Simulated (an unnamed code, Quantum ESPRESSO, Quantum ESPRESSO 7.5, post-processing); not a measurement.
# V(100), 5 layers: capacitance across a vacuum gap

Wanted: the capacitance of V(100), 5 layers by the effective screening medium.

Calculated with Quantum ESPRESSO 7.5; plane-wave DFT, PBE, GBRV ultrasoft pseudopotentials (geometry by the unnamed code with PAW datasets; geometry under PBE).

**Measured values to reproduce.**

“Anisotropic work function of elemental crystals” (2019, arxiv:1902.07811) quotes from earlier work for V (polycrystalline sample, no single face): work function, loosely compared (polycrystalline sample, no single face) 4.3 eV.

Most raw output is cut from this account.

### 1. The structure

The cell holds 5 atoms: 5 V. Its edges and angles: a = 3.020 Å, b = 3.020 Å, c = 21.040 Å, α = 90.0°, β = 90.0°, γ = 90.0°. It derives from V. Vacuum lies along c.

This run has no spin polarisation, although V can carry a moment. A spin-polarised state was not tried and may lie lower.

### 2. Relaxation with the unnamed code

The geometry comes first, from a plane-wave PAW code, so that the later runs on this slab share one structure.

File input.yaml:

```yaml
crystal:
  lattice:
    - [3.02, 0.0, 0.0]
    - [0.0, 3.02, 0.0]
    - [0.0, 0.0, 21.04]
  atoms:
    - { symbol: V, position: [0.0, 0.0, 0.3564638783] }
    - { symbol: V, position: [0.5, 0.5, 0.4282319392] }
    - { symbol: V, position: [0.0, 0.0, 0.5] }
    - { symbol: V, position: [0.5, 0.5, 0.5717680608] }
    - { symbol: V, position: [0.0, 0.0, 0.6435361217] }
kpoints:
  mp_grid: { grid: [8, 8, 1] }
hamiltonian:
  xc: pbe
scf:
  occupations: { method: fermi_dirac, width: 0.1 }
  convergence: { dr2_threshold: 1.0e-08 }
efield:
  axis: 3
  dipole_correction: true
  ramp_position: 0.97
  ramp_width: 0.04
relax:
  f_tol: 0.01
  constraints: [{ sites: [0, 1, 2] }]
output:
  write_potential: true
  write_density: true
  volumetric_format: npy
```

Command:

```sh
dft run input.yaml --threads 4 --pin off --max-ram 8192MiB --backend cpu --events-out ev --progress --plain --runs-dir out
```

Wall time 9.2 s (4 threads of Arm Neoverse V2, shared host); peak memory 0.5 GiB.

Relaxation path:

| step | energy less that of the first step (eV) | largest force component (eV/Å) |
| --- | --- | --- |
| 1 | 0.0000 | 1.1911 |
| 2 | -0.1455 | 0.3356 |
| 3 | -0.1547 | 0.0648 |
| 4 | -0.1549 | 0.0042 |

The atoms that moved most (Å):

| atom | dx | dy | dz | length |
| --- | --- | --- | --- | --- |
| V5 | 0.000 | 0.000 | -0.233 | 0.233 |

Final coordinates:

```xyz
5
Lattice="3.0200 0.0000 0.0000 0.0000 3.0200 0.0000 0.0000 0.0000 21.0400" Properties=species:S:1:pos:R:3
V     0.0000    0.0000    7.5000
V     1.5100    1.5100    9.0100
V     0.0000    0.0000   10.5200
V     1.5100    1.5100   12.0308
V     0.0000    0.0000   13.3071
```

The relaxation lowers the energy by 31 meV an atom. Held were the atoms numbered 1, 2 and 3; the forces quoted are those on the free ones.

Read from the output:

- free energy: -14559.2729 eV
- energy at zero smearing: -14559.1543 eV
- smearing term TS: 0.2371 eV
- Fermi energy: 3.590 eV
- symmetry operations: 8
- work function of the upper face: 3.709 eV
- work function of the lower face: 3.844 eV
- dipole along the normal: 0.006789 e·Å

### 3. Self-consistent run: charge -0.0274 e

ESM with bc3 puts vacuum below and a metal electrode at the cell's upper end, z = c/2, which holds the counter charge and sets the zero of potential. tot_charge counts missing electrons, so a negative value adds electrons. The energies and forces that the log prints for charged cells are not used here.

Level of this step: plane-wave DFT, PBE, GBRV ultrasoft pseudopotentials (Quantum ESPRESSO 7.5).

File q0.in:

```
&control
  prefix = 'q0'
  outdir = './out'
  pseudo_dir = './pseudo'
  calculation = 'scf'
  tprnfor = .true.
/
&system
  ibrav = 0
  nat = 5
  ntyp = 1
  ecutwfc = 40
  ecutrho = 200
  occupations = 'smearing'
  smearing = 'mv'
  degauss = 0.02
  assume_isolated = 'esm'
  esm_bc = 'bc3'
  tot_charge = -0.0274
/
&electrons
  conv_thr = 1e-08
  mixing_beta = 0.4
  electron_maxstep = 120
  mixing_mode = 'local-TF'
/
ATOMIC_SPECIES
  V   50.9415  v_pbe_v1.4.uspp.F.UPF
CELL_PARAMETERS angstrom
  3.02000000000000 0.00000000000000 0.00000000000000
  0.00000000000000 3.02000000000000 0.00000000000000
  0.00000000000000 0.00000000000000 21.04000000000000
ATOMIC_POSITIONS crystal
  V   0.000000000000 0.000000000000 -0.019179151804
  V   0.500000000000 0.500000000000 0.052588909096
  V   0.000000000000 0.000000000000 0.124356969896
  V   0.500000000000 0.500000000000 0.196161573376
  V   -0.000000000000 -0.000000000000 0.256821737355
K_POINTS automatic
  8 8 1 0 0 0
```

Command:

```sh
OMP_NUM_THREADS=1 mpirun -n 4 pw.x -nk 4 -in q0.in > q0.out
```

Read from the output:

```
Fermi energy                                                   : -2.148 eV
slope of the potential below                                   : -0.003548 eV/Å
vacuum line at the lower end of the cell, over the Fermi level : 3.859 eV
slope of the potential above                                   : -0.5327 eV/Å
vacuum line at the upper end of the cell, over the Fermi level : 2.151 eV
```

The potential energy, planar mean oscillates, so the rows of the table below give means over windows of 1.52 Å about each position, cut where the curve ends. Its maxima inside the range that stand out by 2 % of the span (Å: eV): 0.3: -5.91, 1.9: -5.94, 3.4: -5.92, 4.8: -9.97, 7.8: 3.34. Its minima: -0.3: -14.2, 1.1: -13.9, 2.6: -14.1, 4.2: -14.3, 5.4: -14.6.

Electrostatic potential energy of an electron; zero at the Fermi level. The potential energy, planar mean by z; means over each step:

| z (Å) | potential energy, planar mean (eV) |
| --- | --- |
| -9.76 | 3.86 |
| -8.24 | 3.85 |
| -6.72 | 3.85 |
| -5.20 | 3.84 |
| -3.68 | 3.79 |
| -2.16 | 2.70 |
| -0.64 | -8.79 |
| 0.88 | -9.99 |
| 2.40 | -10.1 |
| 3.92 | -10.5 |
| 5.44 | -10.4 |
| 6.96 | 2.11 |
| 8.48 | 3.15 |
| 10.00 | 2.52 |

The run needed 90 iterations to bring the estimated error under 1e-08 Ry.

Inside the slab this potential holds the local part of the pseudopotentials, which can be repulsive at the nuclei; only its value in the vacuum has a meaning of its own.

Gauss's law asks for a slope of 180.95 q/A = -0.544 eV/Å in the gap; the run gives -0.533.

### 4. SCF with pw.x: charge -0.0137 e

The charge is stepped; where the run before has converged, its density is the start.

q1.in is the input of step 3 with these lines changed:

```diff
@@ -1,3 +1,3 @@
 &control
-  prefix = 'q0'
+  prefix = 'q1'
   outdir = './out'
@@ -18,3 +18,3 @@
   esm_bc = 'bc3'
-  tot_charge = -0.0274
+  tot_charge = -0.0137
 /
@@ -25,2 +25,3 @@
   mixing_mode = 'local-TF'
+  startingpot = 'file'
 /
```

Command:

```sh
cp -r out/q0.save out/q1.save
OMP_NUM_THREADS=1 mpirun -n 4 pw.x -nk 4 -in q1.in > q1.out
```

This step gave:

- Fermi energy: -2.894 eV
- vacuum line at the lower end of the cell, over the Fermi level: 3.844 eV
- slope of the potential above: -0.2651 eV/Å
- vacuum line at the upper end of the cell, over the Fermi level: 2.896 eV

The electrode's potential over the Fermi level goes from 2.151 to 2.896 eV, the far face's from 3.859 to 3.844 eV.

### 5. Self-consistent run

q2.in is the input of step 4 with these lines changed:

```diff
@@ -1,3 +1,3 @@
 &control
-  prefix = 'q1'
+  prefix = 'q2'
   outdir = './out'
@@ -18,3 +18,3 @@
   esm_bc = 'bc3'
-  tot_charge = -0.0137
+  tot_charge = 0.0
 /
```

Command:

```sh
cp -r out/q1.save out/q2.save
OMP_NUM_THREADS=1 mpirun -n 4 pw.x -nk 4 -in q2.in > q2.out
```

This step gave:

| Quantity | Value |
| --- | --- |
| Fermi energy | -3.686 eV |
| vacuum line at the lower end of the cell, over the Fermi level | 3.837 eV |
| slope of the potential above | 0.003916 eV/Å |
| vacuum line at the upper end of the cell, over the Fermi level | 3.687 eV |

The run needed 47 iterations to bring the estimated error under 1e-08 Ry.

The electrode's potential over the Fermi level goes from 2.896 to 3.687 eV, the far face's from 3.844 to 3.837 eV.

### 6. Ground state: charge 0.0137 e

q3.in is the input of step 5 with these lines changed:

```diff
@@ -1,3 +1,3 @@
 &control
-  prefix = 'q2'
+  prefix = 'q3'
   outdir = './out'
@@ -18,3 +18,3 @@
   esm_bc = 'bc3'
-  tot_charge = 0.0
+  tot_charge = 0.0137
 /
```

Command:

```sh
cp -r out/q2.save out/q3.save
OMP_NUM_THREADS=1 mpirun -n 4 pw.x -nk 4 -in q3.in > q3.out
```

Read from the output:

| Item | Value |
| --- | --- |
| Fermi energy | -4.518 eV |
| vacuum line at the lower end of the cell, over the Fermi level | 3.835 eV |
| slope of the potential above | 0.2739 eV/Å |
| vacuum line at the upper end of the cell, over the Fermi level | 4.518 eV |

The electrode's potential over the Fermi level goes from 3.687 to 4.518 eV, the far face's from 3.837 to 3.835 eV.

### 7. Self-consistent run: charge 0.0274 e

q4.in is the input of step 6 with these lines changed:

```diff
@@ -1,3 +1,3 @@
 &control
-  prefix = 'q3'
+  prefix = 'q4'
   outdir = './out'
@@ -18,3 +18,3 @@
   esm_bc = 'bc3'
-  tot_charge = 0.0137
+  tot_charge = 0.0274
 /
```

Command:

```sh
cp -r out/q3.save out/q4.save
OMP_NUM_THREADS=1 mpirun -n 4 pw.x -nk 4 -in q4.in > q4.out
```

Read from the output:

| Property | Result |
| --- | --- |
| Fermi energy | -5.386 eV |
| slope of the potential above | 0.5445 eV/Å |
| vacuum line at the upper end of the cell, over the Fermi level | 5.386 eV |

The electrode's potential over the Fermi level goes from 4.518 to 5.386 eV, the far face's from 3.835 to 3.835 eV.

### 8. Ground state: charge 0.0547 e

q5.in is the input of step 7 with these lines changed:

```diff
@@ -1,3 +1,3 @@
 &control
-  prefix = 'q4'
+  prefix = 'q5'
   outdir = './out'
@@ -18,3 +18,3 @@
   esm_bc = 'bc3'
-  tot_charge = 0.0274
+  tot_charge = 0.0547
 /
```

Command:

```sh
cp -r out/q4.save out/q5.save
OMP_NUM_THREADS=1 mpirun -n 4 pw.x -nk 4 -in q5.in > q5.out
```

This step gave:

```
Fermi energy                                                   : -7.206 eV
vacuum line at the lower end of the cell, over the Fermi level : 3.833 eV
slope of the potential above                                   : 1.085 eV/Å
vacuum line at the upper end of the cell, over the Fermi level : 7.205 eV
```

The electrode's potential over the Fermi level goes from 5.386 to 7.205 eV, the far face's from 3.835 to 3.833 eV.

Gauss's law asks for a slope of 180.95 q/A = 1.085 eV/Å in the gap; the run gives 1.085.

Each curve counts from the Fermi level of its own run.

The potential energy (potential at -0.0274 e) oscillates, so the rows of the table below give means over windows of 1.52 Å about each position, cut where the curve ends. Its maxima inside the range that stand out by 2 % of the span (Å: eV): 0.3: -5.91, 1.9: -5.94, 3.4: -5.92, 4.8: -9.97, 7.8: 3.34. Its minima: -0.3: -14.2, 1.1: -13.9, 2.6: -14.1, 4.2: -14.3, 5.4: -14.6.

The runs together. Table of potential energy by z; means over each step:

| z (Å) | potential at -0.0274 e (eV) | potential at -0.0137 e (eV) | potential at 0 e (eV) | potential at 0.0137 e (eV) | potential at 0.0274 e (eV) | potential at 0.0547 e (eV) |
| --- | --- | --- | --- | --- | --- | --- |
| -9.76 | 3.86 | 3.84 | 3.84 | 3.84 | 3.83 | 3.83 |
| -8.24 | 3.85 | 3.84 | 3.84 | 3.83 | 3.83 | 3.83 |
| -6.72 | 3.85 | 3.84 | 3.83 | 3.83 | 3.83 | 3.83 |
| -5.20 | 3.84 | 3.83 | 3.83 | 3.83 | 3.83 | 3.83 |
| -3.68 | 3.79 | 3.78 | 3.78 | 3.78 | 3.78 | 3.79 |
| -2.16 | 2.70 | 2.69 | 2.69 | 2.69 | 2.69 | 2.69 |
| -0.64 | -8.79 | -8.79 | -8.79 | -8.79 | -8.79 | -8.79 |
| 0.88 | -9.99 | -9.99 | -9.99 | -9.99 | -9.99 | -9.99 |
| 2.40 | -10.1 | -10.1 | -10.1 | -10.1 | -10.1 | -10.1 |
| 3.92 | -10.5 | -10.5 | -10.5 | -10.5 | -10.4 | -10.4 |
| 5.44 | -10.4 | -10.4 | -10.4 | -10.4 | -10.4 | -10.4 |
| 6.96 | 2.11 | 2.10 | 2.10 | 2.11 | 2.14 | 2.23 |
| 8.48 | 3.15 | 3.37 | 3.63 | 3.92 | 4.24 | 4.97 |
| 10.00 | 2.52 | 3.08 | 3.68 | 4.33 | 5.00 | 6.45 |

### 9. Potential against charge, and the capacitance

Read from the output:

* mean capacitance (straight-line fit): 2.845 μF/cm²
* effective gap ε₀/C: 3.112 Å

Electrode's potential less the Fermi level against charge of the slab:

| charge of the slab (1e13 e/cm²) | electrode's potential less the Fermi level (eV) |
| --- | --- |
| -3.00 | 2.15 |
| -1.50 | 2.90 |
| 0.00 | 3.69 |
| 1.50 | 4.52 |
| 3.00 | 5.39 |
| 6.00 | 7.21 |

Differential capacitance against charge of the slab:

| charge of the slab (1e13 e/cm²) | differential capacitance (μF/cm²) |
| --- | --- |
| -2.25 | 3.23 |
| -0.75 | 3.04 |
| 0.75 | 2.90 |
| 2.25 | 2.77 |
| 4.50 | 2.64 |

### 10. Ground state: constant Fermi level -4.0 eV

GC-SCF turns the question round: the Fermi level is set (gcscf_mu, against the electrode) and the charge is found.

mu0.in is the input of step 8 with these lines changed:

```diff
@@ -1,3 +1,3 @@
 &control
-  prefix = 'q5'
+  prefix = 'mu0'
   outdir = './out'
@@ -18,10 +18,14 @@
   esm_bc = 'bc3'
-  tot_charge = 0.0547
+  lgcscf = .true.
+  gcscf_mu = -4.0
+  gcscf_conv_thr = 0.001
 /
 &electrons
-  conv_thr = 1e-08
-  mixing_beta = 0.4
-  electron_maxstep = 120
-  mixing_mode = 'local-TF'
-  startingpot = 'file'
+  conv_thr = 1e-09
+  mixing_beta = 0.2
+  electron_maxstep = 160
+  mixing_mode = 'TF'
+  diagonalization = 'rmm-davidson'
+  diago_rmm_conv = .false.
+  diago_full_acc = .true.
 /
```

Command:

```sh
OMP_NUM_THREADS=1 mpirun -n 4 pw.x -nk 4 -in mu0.in > mu0.out
```

Read from the output:

| Quantity | Value |
| --- | --- |
| Fermi energy | -4.000 eV |
| charge found by GC-SCF | 0.005264 e |
| vacuum line at the lower end of the cell, over the Fermi level | 3.836 eV |
| slope of the potential above | 0.1076 eV/Å |
| vacuum line at the upper end of the cell, over the Fermi level | 4.001 eV |

The potential energy, planar mean oscillates, so the rows of the table below give means over windows of 1.52 Å about each position, cut where the curve ends. Its maxima inside the range that stand out by 2 % of the span (Å: eV): 0.3: -5.91, 1.9: -5.94, 3.4: -5.92, 4.8: -9.97. Its minima: -0.3: -14.2, 1.1: -13.9, 2.6: -14.1, 4.2: -14.3, 5.4: -14.6.

Electrostatic potential energy of an electron; zero at the Fermi level. Table of potential energy, planar mean by z; means over each step:

z (Å), potential energy, planar mean (eV) and a bar from the least value:
```
    -9.76        3.8 ##############################
    -8.24        3.8 ##############################
    -6.72        3.8 ##############################
    -5.20        3.8 ##############################
    -3.68        3.8 ##############################
    -2.16        2.7 ###########################
    -0.64       -8.8 ###
     0.88      -10.0 #
     2.40      -10.1 #
     3.92      -10.5 
     5.44      -10.4 
     6.96        2.1 ##########################
     8.48        3.7 ##############################
    10.00        3.9 ##############################
```

Gauss's law asks for a slope of 180.95 q/A = 0.104 eV/Å in the gap; the run gives 0.108.

### 11. Ground state: constant Fermi level -4.5 eV

mu1.in is the input of step 10 with these lines changed:

```diff
@@ -1,3 +1,3 @@
 &control
-  prefix = 'mu0'
+  prefix = 'mu1'
   outdir = './out'
@@ -19,3 +19,3 @@
   lgcscf = .true.
-  gcscf_mu = -4.0
+  gcscf_mu = -4.5
   gcscf_conv_thr = 0.001
```

Command:

```sh
OMP_NUM_THREADS=1 mpirun -n 4 pw.x -nk 4 -in mu1.in > mu1.out
```

This step gave:

```
Fermi energy                                                   : -4.500 eV
charge found by GC-SCF                                         : 0.01342 e
slope of the potential above                                   : 0.2684 eV/Å
vacuum line at the upper end of the cell, over the Fermi level : 4.500 eV
```

Gauss's law asks for a slope of 180.95 q/A = 0.266 eV/Å in the gap; the run gives 0.268.

[end of part 1 of 2]

[Logs are printed without paths, hosts, clocks, repeated set-up lines and the standing remarks that a program may print on its own settings, such as how far it seeks lower states.]

[Hosts, paths, dates, database ids (printed as entryN), source tags and the programs' standing remarks are cut or masked in the printed files.]

[Maps of the electrostatic potential energy from the unnamed code leave out the sawtooth potential of an applied field or a dipole correction, so their vacuum need not be flat; planar profiles and work functions include it.]
